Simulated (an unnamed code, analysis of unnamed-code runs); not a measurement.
# V_K centre in BaF2: hyperfine coupling, PBE, part 2 of 2

Aim: the hyperfine coupling of the V_K centre in BaF2, to be set beside the measurement. Set-up: PBE, 96-site cell, measured lattice, 420 eV, k: the single point 1/4 1/4 1/4 then 2x2x2 shifted 0.5 0.5 0.5. The model is a cell of 96 host atoms. The isotropic coupling follows from the spin density at the nucleus, the nuclear g-factor and the total spin. The measured lattice removes the functional's error in the volume.

unnamed code; PBE, 96-site cell, measured lattice, 420 eV, k: the single point 1/4 1/4 1/4 then 2x2x2 shifted 0.5 0.5 0.5.

So far: Set-up; Relaxation, charge +1.

## Step 2: Relaxation, charge +1 (continued)

Level of this step: plane-wave PAW DFT, PBE; relaxation of all atoms of a defect supercell (unnamed code).

Relaxation path:

| step | energy less that of the first step (eV) | largest force component (eV/Å) |
| --- | --- | --- |
| 1 | 0.0000 | 3.3328 |
| 2 | -0.9825 | 0.6299 |
| 3 | -1.0882 | 0.4110 |
| 4 | -1.3735 | 0.4463 |
| 5 | -1.5248 | 0.0391 |
| 6 | -1.5248 | 0.0373 |
| 7 | -1.5289 | 0.0067 |

Forces are held to the 4 operations that the run works with; a distortion that breaks them can't arise in this run.

The atoms that moved most (Å):

| atom | dx | dy | dz | length |
| --- | --- | --- | --- | --- |
| F6 | -0.575 | 0.000 | 0.000 | 0.575 |
| F12 | 0.575 | 0.000 | 0.000 | 0.575 |

Neighbours of the ideal centre at the end:

| atom | distance (Å) |
| --- | --- |
| F6 | 1.550 |
| F12 | 1.550 |
| Ba16 | 2.194 |
| Ba27 | 2.194 |
| F20 | 3.466 |
| F31 | 3.466 |
| F9 | 3.466 |
| F10 | 3.466 |
| F22 | 3.466 |
| F33 | 3.466 |
| F8 | 3.466 |
| F7 | 3.466 |

Among the bonds that opened: F12–F6 1.95 to 3.10 Å.

Read from the output:

- free energy: -242320.0445 eV
- smearing term TS: 0.03361 eV
- total moment: 1.0000 μB
- integral of the absolute spin density: 1.045 μB
- spin contamination: 1.08e-4

The relaxation ends 16 meV an atom lower, with a largest force component of 0.0067 eV/Å.

## Step 3: Contact spin densities

The relaxed structure is kept, and the final numbers are taken at the final level and k-points.

This step: plane-wave PAW DFT, PBE; single point of a defect supercell.

Contents of point/input.yaml:

```yaml
crystal:
  lattice:
    - [12.4002, 0.0, 0.0]
    - [0.0, 12.4002, 0.0]
    - [0.0, 0.0, 12.4002]
  atoms:
    - { symbol: Ba, position: [1.6478e-05, 2.5546e-05, 2.5546e-05] }
    - { symbol: Ba, position: [3.8328e-05, 0.249959688, 0.249959688] }
[... 3 atom lines left out ...]
    - { symbol: F, position: [0.125039181, 0.37497933, 0.37497933] }
    - { symbol: F, position: [0.374999075, 0.124980435, 0.375026438] }
    - { symbol: F, position: [0.374999075, 0.375026438, 0.124980435] }
    - { symbol: F, position: [0.125004764, 0.125016657, 0.375095637] }
    - { symbol: F, position: [0.125004764, 0.375095637, 0.125016657] }
[... 1 atom line left out ...]
    - { symbol: F, position: [0.374960819, 0.37502067, 0.37502067] }
[... 3 atom lines left out ...]
    - { symbol: Ba, position: [0.25, 0.249875155, 0.500124845] }
[... 3 atom lines left out ...]
    - { symbol: F, position: [0.374995236, 0.374904363, 0.624983343] }
[... 1 atom line left out ...]
    - { symbol: F, position: [0.125000925, 0.374973562, 0.625019565] }
[... 4 atom lines left out ...]
    - { symbol: Ba, position: [0.25, 0.500124845, 0.249875155] }
[... 3 atom lines left out ...]
    - { symbol: F, position: [0.374995236, 0.624983343, 0.374904363] }
[... 1 atom line left out ...]
    - { symbol: F, position: [0.125000925, 0.625019565, 0.374973562] }
[... 62 atom lines left out ...]
    - { symbol: F, position: [0.875059152, 0.875025501, 0.875025501] }
total_charge: 1
basis:
  ecutwfc: 420
  xc_grid: 2
hamiltonian:
  xc: pbe
kpoints:
  mp_grid: { grid: [2, 2, 2], shift: [0.5, 0.5, 0.5] }
magnetization:
  spin_polarized: true
  initial_magnetization: 1
  spin_locking: { lock_magnetization: hard }
scf:
  occupations: { method: fermi_dirac, width: 0.01 }
  max_iter: 120
output:
  forces: true
  efg: {}
  eigenvalues: true
checkpoint:
  read: "../relax.run"
```

Launch:

```
dft run input.yaml --threads 8 --pin off --max-ram 14131MiB --backend cpu --events-out ev --progress --plain --runs-dir out
```

Numbers of over 12 decimals in the logs are rounded to 6 here.

What it wrote:

```text
[...]
Ba: output.efg is read without spin–orbit coupling, which moves field gradients at and beside such atoms by some per cent and up to a factor of two; PAW files take it under magnetization.noncollinear and magnetization.spin_orbit
[...]
Crystal: 96 atoms, lattice volume = 1906.716 Å³
Basis set: ecut = 420 eV, 37385 PW (Γ), exchange–correlation on 180×180×180 points (8 copies of the dense FFT grid, shifted against one another)
Bands: 480, of which v1, the nominal top of the filled ones, is band 384 counted from 1 (383 counted from 0)
Symmetry: 4 space group operations
[...]
k-points: 3 of 8
[...]
Starting moments: Σ|m| = 1 μB on 96 of 96 sites; this step starts from the density that it was given
[...]
iter 1 solved again at ethr=1.59e-7 eV; its pass at ethr=3.10e-3 eV (dr2=1.22e-3 eV) is discarded
[...]
atom  16  Ba V_zz =    -0.058525   η = 0.4445   by run symmetry: allowed
[...]
atom  20  F  V_zz =    +0.003121   η = 0.2697   by run symmetry: allowed
[...]
atom  22  F  V_zz =    +0.002861   η = 0.4025   by run symmetry: allowed
[...]
atom  27  Ba V_zz =    -0.058525   η = 0.4445   by run symmetry: allowed
[...]
atom  31  F  V_zz =    +0.003121   η = 0.2697   by run symmetry: allowed
[...]
atom  33  F  V_zz =    +0.002861   η = 0.4025   by run symmetry: allowed
[...]
--- Band table (eV; the first three rows and the last of 6) ---
[...]
[... further k-points left out ...]
[key lines of the parts left out:]
SCF converged after 4 iterations
Magnetization: 1.0000 μB (384.0000 up, 383.0000 down)
Free energy (F): -242320.044405 eV
Fermi energy:    3.081755 (↑ 6.691713, ↓ 3.081755) eV
```

It took 2.4 min on 8 threads of Arm Neoverse V1, shared host; peak memory 11 GiB; 18 min of CPU time.

This step gave:

* free energy: -242320.0444 eV
* smearing term TS: 0.03366 eV
* total moment: 1.000 μB
* integral of the absolute spin density: 1.045 μB
* spin contamination: 1.08e-4

The atoms' spheres hold 1.01 of the 1 μB, none over 0.02 μB.

Contact couplings A = (2/3) μ0 ge μB gN μN ρs / (2S h), for each element's most abundant magnetic isotope:

| atom | isotope | distance from the centre (Å) | contact spin density (e/Å³) | A (MHz) |
| --- | --- | --- | --- | --- |
| F6 | 19F | 1.55 | 0.00537 | 3.3 |
| F12 | 19F | 1.55 | 0.00537 | 3.3 |
| F54 | 19F | 4.65 | 0.00521 | 3.3 |
| F60 | 19F | 4.65 | 0.00521 | 3.3 |
| F18 | 19F | 6.39 | 0.00513 | 3.2 |
| F24 | 19F | 6.39 | 0.00513 | 3.2 |
| F30 | 19F | 6.39 | 0.00513 | 3.2 |
| F36 | 19F | 6.39 | 0.00513 | 3.2 |
| F90 | 19F | 9.92 | 0.00512 | 3.2 |
| F96 | 19F | 9.92 | 0.00512 | 3.2 |

## Step 4: Outcome

```
19F of the F2- molecule, contact part : 3.3 MHz
integral of the absolute spin density : 1.04 μB
time of the whole chain               : 8.1 min on 8 threads
```

19F of the F2- molecule, contact part: computed 3.3 MHz, measured 753.9 MHz; 750.5 MHz (100 %) below the measurement. The spin is not held on one site here (at most 0.02 μB on an atom), so the state computed is not the localised centre that was measured. Semilocal functionals spread the hole over the crystal through their self-interaction error; enough exact exchange binds it in the molecule. Only the isotropic (Fermi contact) part is computed, with core polarisation; no vibrational averaging.

[Logs are printed without paths, hosts, clocks, repeated set-up lines and the standing remarks that a program may print on its own settings, such as how far it seeks lower states.]

[Hosts, paths, dates, database ids (printed as entryN), source tags and the programs' standing remarks are cut or masked in the printed files.]

[For some hosts the program warned that the k-mesh of the response run may be too coarse for force constants and the static dielectric constant; such warnings are not shown here.]
